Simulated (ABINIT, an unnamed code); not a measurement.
# Quasiparticle gap of GaP (F-43m) in ABINIT, part 2 of 3

How does a plane-wave GW calculation on GaP (F-43m) run from the first input to the gap?

ABINIT 10.8.3.22 (patched build); PBE and many-body steps on it, plane waves. Known limits of the many-body steps: not at the basis limit; exchange with frozen shells missing; no spin-orbit coupling; coarse k mesh.

So far. Step 2 (Ground state): The gap is indirect, with the least direct gap 0.16 eV higher.

**3. Bands along the symmetry lines**

Level of this step: DFT, PBE, plane waves, norm-conserving pseudopotentials (ABINIT).

Levels along a band path, at the cheap level, show where the edges lie and whether the meshes to come will hold them.

Input file run.abi:

```
acell 3*1.0 Angstrom
rprim 
  0.000000000000 2.725250000000 2.725250000000
  2.725250000000 0.000000000000 2.725250000000
  2.725250000000 2.725250000000 0.000000000000
ntypat 2
znucl 31 15
natom 2
typat 1 2
xred 
  0.000000000000 0.000000000000 0.000000000000
  0.250000000000 0.250000000000 0.250000000000
pp_dirpath "pseudos"
pseudos "Ga.upf, P.upf"
ecut 36
iscf -2
irdden 1
kptopt 0
nkpt 50
kpt 
  0.00000000 0.00000000 0.00000000
  -0.06250000 -0.06250000 0.00000000
  -0.12500000 -0.12500000 0.00000000
  -0.18750000 -0.18750000 0.00000000
  -0.25000000 -0.25000000 0.00000000
  -0.31250000 -0.31250000 0.00000000
  -0.37500000 -0.37500000 0.00000000
  -0.43750000 -0.43750000 0.00000000
  -0.50000000 -0.50000000 0.00000000
  -0.48437500 -0.48437500 0.03125000
  -0.46875000 -0.46875000 0.06250000
  -0.45312500 -0.45312500 0.09375000
  -0.43750000 -0.43750000 0.12500000
  -0.42187500 -0.42187500 0.15625000
  -0.40625000 -0.40625000 0.18750000
  -0.39062500 -0.39062500 0.21875000
  -0.37500000 -0.37500000 0.25000000
  -0.37500000 0.00000000 0.37500000
  -0.32812500 0.00000000 0.32812500
  -0.28125000 0.00000000 0.28125000
  -0.23437500 0.00000000 0.23437500
  -0.18750000 0.00000000 0.18750000
  -0.14062500 0.00000000 0.14062500
  -0.09375000 0.00000000 0.09375000
  -0.04687500 0.00000000 0.04687500
  0.00000000 0.00000000 0.00000000
  0.00000000 0.00000000 0.06250000
  0.00000000 0.00000000 0.12500000
  0.00000000 0.00000000 0.18750000
  0.00000000 0.00000000 0.25000000
  0.00000000 0.00000000 0.31250000
  0.00000000 0.00000000 0.37500000
  0.00000000 0.00000000 0.43750000
  -0.00000000 -0.00000000 0.50000000
  -0.06250000 -0.03125000 0.46875000
  -0.12500000 -0.06250000 0.43750000
  -0.18750000 -0.09375000 0.40625000
  -0.25000000 -0.12500000 0.37500000
  -0.31250000 -0.15625000 0.34375000
  -0.37500000 -0.18750000 0.31250000
  -0.43750000 -0.21875000 0.28125000
  -0.50000000 -0.25000000 0.25000000
  -0.50000000 -0.28125000 0.21875000
  -0.50000000 -0.31250000 0.18750000
  -0.50000000 -0.34375000 0.15625000
  -0.50000000 -0.37500000 0.12500000
  -0.50000000 -0.40625000 0.09375000
  -0.50000000 -0.43750000 0.06250000
  -0.50000000 -0.46875000 0.03125000
  -0.50000000 -0.50000000 0.00000000
istwfk *1
nband 16
nbdbuf 2
tolwfr 1e-08
nstep 40
prtwf 0
prtvol 0
indata_prefix "in"
outdata_prefix "out"
tmpdata_prefix "tmp"
```

The run is started by

```sh
$ abinit run.abi > log
```

Numbers of over 12 decimals in the logs are rounded to 6 here.

Output:

```text
.Version 10.8.3.22 of ABINIT. v10.8.2 released Aug 2026.

 Symmetries : space group F-4 3 m (#216); Bravais cF (face-center cubic)
[... echo of the input left out ...]
== DATASET  1 ==================================================================
-   mpi_nproc: 1, omp_nthreads: -1 (-1 if OMP is not activated)

--- !DatasetInfo
iteration_state: {dtset: 1, }
dimensions: {natom: 2, nkpt: 50, mband: 16, nsppol: 1, nspinor: 1, nspden: 1, mpw: 2838, }
cutoff_energies: {ecut:  36.0, pawecutdg:  -1.0, }
electrons: {nelect:   1.80000000E+01, charge:   0.00000000E+00, occopt:   1.00000000E+00, tsmear:   1.00000000E-02, }

 Real(R)+Recip(G) space primitive vectors, cartesian coordinates (Bohr,Bohr^-1):
 R(1)=  0.0000000  5.1499761  5.1499761  G(1)= -0.0970878  0.0970878  0.0970878
 R(2)=  5.1499761  0.0000000  5.1499761  G(2)=  0.0970878 -0.0970878  0.0970878
 R(3)=  5.1499761  5.1499761  0.0000000  G(3)=  0.0970878  0.0970878 -0.0970878
 Unit cell volume ucvol=  2.7317795E+02 bohr^3
 Angles (23,13,12)=  6.00000000E+01  6.00000000E+01  6.00000000E+01 degrees

 getcut: wavevector=  0.0000  0.0000  0.0000  ngfft=  40  40  40
         ecut(hartree)=     36.000   => boxcut(ratio)=   2.03340

--- Pseudopotential description ------------------------------------------------
- Ga Generated using ONCVPSP code by D. R. Hamann
- 31.00000  13.00000  171031                  znucl, zion, pspdat
12 -101130 2 -1 1902                          pspcod,pspxc,lmax,lloc,mmax
     nproj     2     2     2
  pspatm : epsatm=   24.69408211
         --- l  ekb(1:nproj) -->
             0    7.029782    1.144675
             1    6.805229    1.288163
             2   -8.378254   -2.820764
 pspatm: atomic psp has been read  and splines computed

- P Generated using ONCVPSP code by D. R. Hamann
- 15.00000   5.00000  171031                  znucl, zion, pspdat
12 -101130 2 -1 1298                          pspcod,pspxc,lmax,lloc,mmax
     nproj     2     2     2
  pspatm : epsatm=    8.05910421
         --- l  ekb(1:nproj) -->
[...]
pspatm: atomic psp has been read  and splines computed

--------------------------------------------------------------------------------

================================================================================
 prteigrs : about to open file out_EIG
 Non-SCF case, kpt    1 (  0.00000  0.00000  0.00000), residuals and eigenvalues=
  3.83E-09  6.02E-09  2.17E-09  5.46E-09  7.14E-09  2.29E-09  3.97E-09  6.16E-09
  9.12E-09  5.83E-09  2.84E-09  4.97E-09  9.17E-09  2.99E-09  2.25E-06  1.53E-06
 -3.7540E-01 -3.7540E-01 -3.7540E-01 -3.7183E-01 -3.7183E-01 -2.9902E-01
  1.6012E-01  1.6012E-01  1.6012E-01  2.2689E-01  3.0296E-01  3.0296E-01
  3.0296E-01  4.8389E-01  5.1759E-01  5.1759E-01
 Non-SCF case, kpt    2 ( -0.06250 -0.06250  0.00000), residuals and eigenvalues=
  8.14E-09  5.96E-09  7.80E-09  4.25E-09  6.24E-09  2.18E-09  7.89E-09  5.26E-09
[...]
-3.7563E-01 -3.7532E-01 -3.7532E-01 -3.7188E-01 -3.7180E-01 -2.9652E-01
[...]
3.1278E-01  4.9421E-01  4.9794E-01  5.1983E-01
 Non-SCF case, kpt    3 ( -0.12500 -0.12500  0.00000), residuals and eigenvalues=
[...]
3.3762E-01  4.5741E-01  5.2651E-01  5.3018E-01
[...]
Non-SCF case, kpt   49 ( -0.50000 -0.46875  0.03125), residuals and eigenvalues=
[...]
Non-SCF case, kpt   50 ( -0.50000 -0.50000  0.00000), residuals and eigenvalues=
[...]
-3.7971E-01 -3.7315E-01 -3.7301E-01 -3.7301E-01 -3.7104E-01 -1.9013E-01
 -8.8115E-02  6.1534E-02  6.1534E-02  2.2085E-01  2.2709E-01  5.4873E-01
[...]
--- !ResultsGS
iteration_state: {dtset: 1, }
comment   : Summary of ground state results
lattice_vectors:
- [  0.0000000,   5.1499761,   5.1499761, ]
- [  5.1499761,   0.0000000,   5.1499761, ]
- [  5.1499761,   5.1499761,   0.0000000, ]
lattice_lengths: [   7.28317,    7.28317,    7.28317, ]
lattice_angles: [ 60.000,  60.000,  60.000, ] # degrees, (23, 13, 12)
lattice_volume:   2.7317795E+02
convergence: {deltae:  0.000E+00, res2:  0.000E+00, residm:  9.976E-09, diffor:  0.000E+00, }
etotal    :  -8.34276425E+01
entropy   :   0.00000000E+00
fermie    :   1.60120980E-01
cartesian_stress_tensor: null
pressure_GPa: null
xred      :
- [  0.0000E+00,   0.0000E+00,   0.0000E+00, Ga]
- [  2.5000E-01,   2.5000E-01,   2.5000E-01,  P]
cartesian_forces: null
force_length_stats: {min: null, max: null, mean: null, }

 Integrated electronic density in atomic spheres:
 ------------------------------------------------
 Atom  Sphere_radius  Integrated_density
[...]
================================================================================

 ----iterations are completed or convergence reached----

 Mean square residual over all n,k,spin=   54.907E-10; max=  99.761E-10
 reduced coordinates (array xred) for    2 atoms
       0.000000000000      0.000000000000      0.000000000000
       0.250000000000      0.250000000000      0.250000000000

 cartesian coordinates (angstrom) at end:
    1      0.000000     0.000000     0.000000
    2      1.362625     1.362625     1.362625
 length scales=  1.889726125908  1.889726125908  1.889726125908 bohr
              =  1.000000000000  1.000000000000  1.000000000000 angstroms
 prteigrs : about to open file out_EIG
 Eigenvalues (hartree) for nkpt=  50  k points:
 kpt#   1, nband= 16, wtk=  1.00000, kpt=  0.0000  0.0000  0.0000 (reduced coord)
[...]
kpt#   2, nband= 16, wtk=  1.00000, kpt= -0.0625 -0.0625  0.0000 (reduced coord)
[...]
kpt#   3, nband= 16, wtk=  1.00000, kpt= -0.1250 -0.1250  0.0000 (reduced coord)
[...]
kpt#  49, nband= 16, wtk=  1.00000, kpt= -0.5000 -0.4687  0.0313 (reduced coord)
[...]
kpt#  50, nband= 16, wtk=  1.00000, kpt= -0.5000 -0.5000  0.0000 (reduced coord)
  -0.37971   -0.37315   -0.37301   -0.37301   -0.37104   -0.19013   -0.08812    0.06153
   0.06153    0.22085    0.22709    0.54873    0.54873    0.57118    0.61281    0.63428

== END DATASET(S) ==============================================================
================================================================================

 -outvars: echo values of variables after computation  --------
            nband          16
             nkpt          50
          spgroup         216
 [... the other variables as echoed above ...]

 Calculation completed.
```

This step gave:

```yaml
gap: 1.593 eV
k_of_the_valence_top: 0, 0, 0
k_of_the_conduction_bottom: -0.4375, -0.4375, 0
least_direct_gap: 1.817 eV
```

The gap is 1.593 eV, −0.060 eV from the run before at this level.

Electronic bands along the path, in eV, zero at the top of the highest filled band:

```tsv
point	band 6	band 7	band 8	band 9	band 10	band 11	band 12	band 13
Γ	-12.49	0.00	0.00	0.00	1.82	3.89	3.89	3.89
halfway	-11.46	-3.68	-1.68	-1.68	2.18	3.72	6.74	6.74
X	-9.53	-6.75	-2.68	-2.68	1.65	1.82	10.57	10.57
halfway	-9.51	-6.70	-3.24	-2.57	1.85	2.75	9.51	9.66
U	-9.57	-6.55	-3.94	-2.25	2.19	4.80	8.23	8.26
jump to K	-9.57	-6.55	-3.94	-2.25	2.19	4.80	8.23	8.26
halfway	-11.36	-4.24	-2.45	-0.66	3.28	4.99	5.00	5.87
Γ	-12.49	0.00	0.00	0.00	1.82	3.89	3.89	3.89
halfway	-11.72	-3.88	-0.66	-0.66	2.15	4.74	4.74	6.35
L	-10.43	-6.63	-1.12	-1.12	1.67	4.72	4.72	8.29
halfway	-10.02	-6.42	-3.19	-1.93	3.45	4.30	6.45	7.91
W	-9.44	-6.55	-3.58	-3.42	4.70	4.86	6.10	6.15
halfway	-9.49	-6.66	-3.16	-3.09	2.77	2.94	8.49	8.58
X	-9.53	-6.75	-2.68	-2.68	1.65	1.82	10.57	10.57
```

The electronic bands as a text plot (rows in eV, shown from -8.0 to 7.5 only):

```
    7.2 |    +             +                 ++         +   +
    6.5 |     ++            ++              +         ++ + +
    5.9 |    +             ++++++++                  +  +++
    5.2 |                       +  ++      +        +    +
    4.6 |  ++            ++      ++      +++++++++++++++++++
    3.9 |++  +++                   ++++++++            ++   +
    3.3 |  ++   ++      +     +++++                  ++
    2.6 | +  +    +    +   +++     ++    +++        +        ++
    2.0 |+    ++++ ++++++++          ++++   +++++ ++          +++
    1.4 |         ++++                           +
    0.7 |
    0.1 |**                        ********
   -0.6 | ***                   ******  *  ****
   -1.2 |    *              ****               ******
   -1.9 |  ** ****         *     ****    **         ***
   -2.5 |    *    *********     *          *         * **      **
   -3.2 |             ***     ** **                   *  ******
   -3.8 |     **         *****              *          *****
   -4.5 |       **              *
   -5.1 |                     **             **
   -5.7 |         *         **                 *
   -6.4 |          **  *****                    ***************
   -7.0 |            **                                        **
   -7.7 |
         Γ           X  U|K            Γ         L        W     X
```

**4. Empty states on the mesh, 4×4×4 mesh, 40 bands**

The sums over transitions need many empty states on a uniform mesh; this step solves for them.

Input file run.abi:

```
acell 3*1.0 Angstrom
rprim 
  0.000000000000 2.725250000000 2.725250000000
  2.725250000000 0.000000000000 2.725250000000
  2.725250000000 2.725250000000 0.000000000000
ntypat 2
znucl 31 15
natom 2
typat 1 2
xred 
  0.000000000000 0.000000000000 0.000000000000
  0.250000000000 0.250000000000 0.250000000000
pp_dirpath "pseudos"
pseudos "Ga.upf, P.upf"
ecut 36
ngkpt 4 4 4
nshiftk 1
shiftk 0 0 0
kptopt 1
chksymbreak 0
iscf -2
irdden 1
istwfk *1
nband 40
nbdbuf 4
tolwfr 1e-09
nstep 60
prtvol 0
indata_prefix "in"
outdata_prefix "out"
tmpdata_prefix "tmp"
```

The run is started by

```sh
$ abinit run.abi > log
```

Output:

```text
.Version 10.8.3.22 of ABINIT. v10.8.2 released Aug 2026.

 Symmetries : space group F-4 3 m (#216); Bravais cF (face-center cubic)
[... echo of the input left out ...]
== DATASET  1 ==================================================================
-   mpi_nproc: 1, omp_nthreads: -1 (-1 if OMP is not activated)

--- !DatasetInfo
iteration_state: {dtset: 1, }
dimensions: {natom: 2, nkpt: 8, mband: 40, nsppol: 1, nspinor: 1, nspden: 1, mpw: 2832, }
cutoff_energies: {ecut:  36.0, pawecutdg:  -1.0, }
electrons: {nelect:   1.80000000E+01, charge:   0.00000000E+00, occopt:   1.00000000E+00, tsmear:   1.00000000E-02, }

 Real(R)+Recip(G) space primitive vectors, cartesian coordinates (Bohr,Bohr^-1):
 R(1)=  0.0000000  5.1499761  5.1499761  G(1)= -0.0970878  0.0970878  0.0970878
 R(2)=  5.1499761  0.0000000  5.1499761  G(2)=  0.0970878 -0.0970878  0.0970878
 R(3)=  5.1499761  5.1499761  0.0000000  G(3)=  0.0970878  0.0970878 -0.0970878
 Unit cell volume ucvol=  2.7317795E+02 bohr^3
 Angles (23,13,12)=  6.00000000E+01  6.00000000E+01  6.00000000E+01 degrees

 getcut: wavevector=  0.0000  0.0000  0.0000  ngfft=  40  40  40
         ecut(hartree)=     36.000   => boxcut(ratio)=   2.03340

--- Pseudopotential description ------------------------------------------------
- Ga Generated using ONCVPSP code by D. R. Hamann
- 31.00000  13.00000  171031                  znucl, zion, pspdat
12 -101130 2 -1 1902                          pspcod,pspxc,lmax,lloc,mmax
     nproj     2     2     2
  pspatm : epsatm=   24.69408211
         --- l  ekb(1:nproj) -->
             0    7.029782    1.144675
             1    6.805229    1.288163
             2   -8.378254   -2.820764
 pspatm: atomic psp has been read  and splines computed

- P Generated using ONCVPSP code by D. R. Hamann
- 15.00000   5.00000  171031                  znucl, zion, pspdat
12 -101130 2 -1 1298                          pspcod,pspxc,lmax,lloc,mmax
     nproj     2     2     2
  pspatm : epsatm=    8.05910421
         --- l  ekb(1:nproj) -->
[...]
pspatm: atomic psp has been read  and splines computed

--------------------------------------------------------------------------------

================================================================================
 prteigrs : about to open file out_EIG
 Non-SCF case, kpt    1 (  0.00000  0.00000  0.00000), residuals and eigenvalues=
  2.90E-10  4.40E-10  9.17E-10  3.36E-10  4.86E-10  1.89E-10  1.79E-10  3.99E-10
  8.61E-10  8.66E-10  3.33E-10  3.30E-10  6.99E-10  3.95E-10  2.41E-10  3.12E-10
  2.49E-10  3.62E-10  7.02E-10  4.62E-10  3.26E-10  5.24E-10  9.60E-10  3.76E-10
[...]
-3.7540E-01 -3.7540E-01 -3.7540E-01 -3.7183E-01 -3.7183E-01 -2.9902E-01
  1.6012E-01  1.6012E-01  1.6012E-01  2.2689E-01  3.0296E-01  3.0296E-01
  3.0296E-01  4.8389E-01  5.1759E-01  5.1759E-01  6.1777E-01  6.1777E-01
  6.1777E-01  7.4223E-01  1.0501E+00  1.0501E+00  1.0501E+00  1.1573E+00
  1.1573E+00  1.1606E+00  1.1606E+00  1.1606E+00  1.2511E+00  1.2511E+00
  1.2511E+00  1.5620E+00  1.5922E+00  1.5922E+00  1.6264E+00  1.6264E+00
  1.6264E+00  1.7321E+00  1.7321E+00  1.7321E+00
 prteigrs : prtvol=0 or 1, do not print more k-points.

--- !ResultsGS
iteration_state: {dtset: 1, }
comment   : Summary of ground state results
lattice_vectors:
- [  0.0000000,   5.1499761,   5.1499761, ]
- [  5.1499761,   0.0000000,   5.1499761, ]
- [  5.1499761,   5.1499761,   0.0000000, ]
lattice_lengths: [   7.28317,    7.28317,    7.28317, ]
lattice_angles: [ 60.000,  60.000,  60.000, ] # degrees, (23, 13, 12)
lattice_volume:   2.7317795E+02
convergence: {deltae:  0.000E+00, res2:  0.000E+00, residm:  9.947E-10, diffor:  0.000E+00, }
etotal    :  -8.34276425E+01
entropy   :   0.00000000E+00
fermie    :   1.60120980E-01
cartesian_stress_tensor: null
pressure_GPa: null
xred      :
- [  0.0000E+00,   0.0000E+00,   0.0000E+00, Ga]
- [  2.5000E-01,   2.5000E-01,   2.5000E-01,  P]
cartesian_forces: null
force_length_stats: {min: null, max: null, mean: null, }

 Integrated electronic density in atomic spheres:
 ------------------------------------------------
 Atom  Sphere_radius  Integrated_density
[...]
================================================================================

 ----iterations are completed or convergence reached----

 Mean square residual over all n,k,spin=   51.354E-11; max=  99.474E-11
 reduced coordinates (array xred) for    2 atoms
       0.000000000000      0.000000000000      0.000000000000
       0.250000000000      0.250000000000      0.250000000000

 cartesian coordinates (angstrom) at end:
    1      0.000000     0.000000     0.000000
    2      1.362625     1.362625     1.362625
 length scales=  1.889726125908  1.889726125908  1.889726125908 bohr
              =  1.000000000000  1.000000000000  1.000000000000 angstroms
 prteigrs : about to open file out_EIG
 Eigenvalues (hartree) for nkpt=   8  k points:
 kpt#   1, nband= 40, wtk=  0.01563, kpt=  0.0000  0.0000  0.0000 (reduced coord)
[...]
1.15726    1.16059    1.16059    1.16059    1.25113    1.25113    1.25113    1.56198
   1.59224    1.59224    1.62637    1.62637    1.62637    1.73208    1.73208    1.73210
 prteigrs : prtvol=0 or 1, do not print more k-points.

== END DATASET(S) ==============================================================
================================================================================

 -outvars: echo values of variables after computation  --------
            nband          40
             nkpt           8
          spgroup         216
 [... the other variables as echoed above ...]

 Calculation completed.
```

This step gave:

| Quantity | Value |
| --- | --- |
| gap | 1.653 eV |
| k of the valence top | 0, 0, 0 |
| k of the conduction bottom | 0.5, 0.5, 0 |
| least direct gap | 1.817 eV |
| k points computed | 8 |
| lowest point of the top converged band, above the valence top | 36.05 eV |

On this mesh the gap is 1.653 eV.

**5. Screening, 4×4×4 mesh, 36 bands, screening to 98 eV**

The RPA dielectric matrix is built and inverted for each q.

This step: RPA screening on PBE, plane waves, norm-conserving pseudopotentials.

Edit run.abi of step 4 so:

```diff
@@ -20,10 +20,11 @@
 chksymbreak 0
-iscf -2
-irdden 1
 istwfk *1
-nband 40
-nbdbuf 4
-tolwfr 1e-09
-nstep 60
-prtvol 0
+occopt 1
+irdwfk 1
+optdriver 3
+nband 36
+ecuteps 3.6
+inclvkb 2
+awtr 1
+symchi 1
 indata_prefix "in"
```

The run is started by

```sh
$ abinit run.abi > log
```

Output:

```text
.Version 10.8.3.22 of ABINIT. v10.8.2 released Aug 2026.

 Symmetries : space group F-4 3 m (#216); Bravais cF (face-center cubic)
[... echo of the input left out ...]
== DATASET  1 ==================================================================
-   mpi_nproc: 1, omp_nthreads: -1 (-1 if OMP is not activated)

--- !DatasetInfo
iteration_state: {dtset: 1, }
dimensions: {natom: 2, nkpt: 8, mband: 36, nsppol: 1, nspinor: 1, nspden: 1, mpw: 2832, }
cutoff_energies: {ecut:  36.0, pawecutdg:  -1.0, }
electrons: {nelect:   1.80000000E+01, charge:   0.00000000E+00, occopt:   1.00000000E+00, tsmear:   1.00000000E-02, }

 SCREENING: Calculation of the susceptibility and dielectric matrices

 Based on a program developped by R.W. Godby, V. Olevano, G. Onida, and L. Reining.
 Incorporated in ABINIT by V. Olevano, G.-M. Rignanese, and M. Torrent.
.Using double precision arithmetic ; gwpc =  8

[... cell and pseudopotentials left out ...]
--------------------------------------------------------------------------------

 ==== K-mesh for the wavefunctions ====
 Number of points in the irreducible wedge :     8
[... list of points left out ...]
 Together with 24 symmetry operations and time-reversal symmetry
 yields    64 points in the full Brillouin Zone.

 ==== Q-mesh for the screening function ====
 Number of points in the irreducible wedge :     8
[... list of points left out ...]
 Together with 24 symmetry operations and time-reversal symmetry
 yields    64 points in the full Brillouin Zone.

 setmesh: FFT mesh size selected  =    25x   25x   25
          total number of points  =        15625

 vcoul_init : cutoff-mode = AUXILIARY_FUNCTION
 q-points for optical limit:   1
     1)      0.000010    0.000020    0.000030

- screening: taking advantage of time-reversal symmetry
- Maximum band index for partially occupied states nbvw = 9
- Remaining bands to be divided among processors   nbcw = 27
- Number of bands treated by each node ~27

 Number of electrons calculated from density =   18.0000; Expected =   18.0000
 average of density, n =  0.065891
 r_s =    1.5359
 omega_plasma =   24.7610 [eV]

 calculating chi0 at frequencies [eV] :
  1    0.000000E+00    0.000000E+00
  2    0.000000E+00    2.476105E+01

--------------------------------------------------------------------------------
  q-point number  1        q = ( 0.000000, 0.000000, 0.000000) [r.l.u.]
--------------------------------------------------------------------------------
[... chi0 elements left out ...]
 For q-point:  0.000010 0.000020 0.000030
  dielectric constant =  17.9548
  dielectric constant without local fields =  19.5424

  Average fulfillment of the sum rule on Im[epsilon] for q-point    1 :     35.93  [%]
[... wings left out ...]
  q-point number  2        q = ( 0.250000, 0.000000, 0.000000) [r.l.u.]
--------------------------------------------------------------------------------
[... chi0 elements left out ...]
  Average fulfillment of the sum rule on Im[epsilon] for q-point    2 :     48.84  [%]

 [... 6 further q-points ...]
```

This step gave:

| Quantity | Value |
| --- | --- |
| ε∞ with local fields, on this mesh, along the program's q direction | 17.95 |
| the same without local fields | 19.54 |
| plasma frequency | 24.76 eV |
| plane waves in the screening matrix | 89 |

Local fields lower ε∞ by 8 %. On a Γ-centred mesh this coarse the value itself is usually too large, while a short band sum pulls it down.

[end of part 2 of 3]

[Paths, hosts, dates, memory and timing lines, banners, echoed tables and standing remarks are left out of the program output.]

[Logs are printed without paths, hosts, clocks, repeated set-up lines and the standing remarks that a program may print on its own settings, such as how far it seeks lower states.]

[Runs of the session that timed out or met a known fault of the program may be left out.]

[Hosts, paths, dates, database ids (printed as entryN), source tags and the programs' standing remarks are cut or masked in the printed files.]

[G0W0 gaps are taken among the corrected bands and points alone; a level outside them can change the order at an edge.]

[Where the unnamed code stands beside ABINIT at settings called matched, ABINIT's density can come from a denser mesh and the files from another edition; pairs whose starting gaps differed by over 0.03 eV were left out, so agreement reads better than it is.]
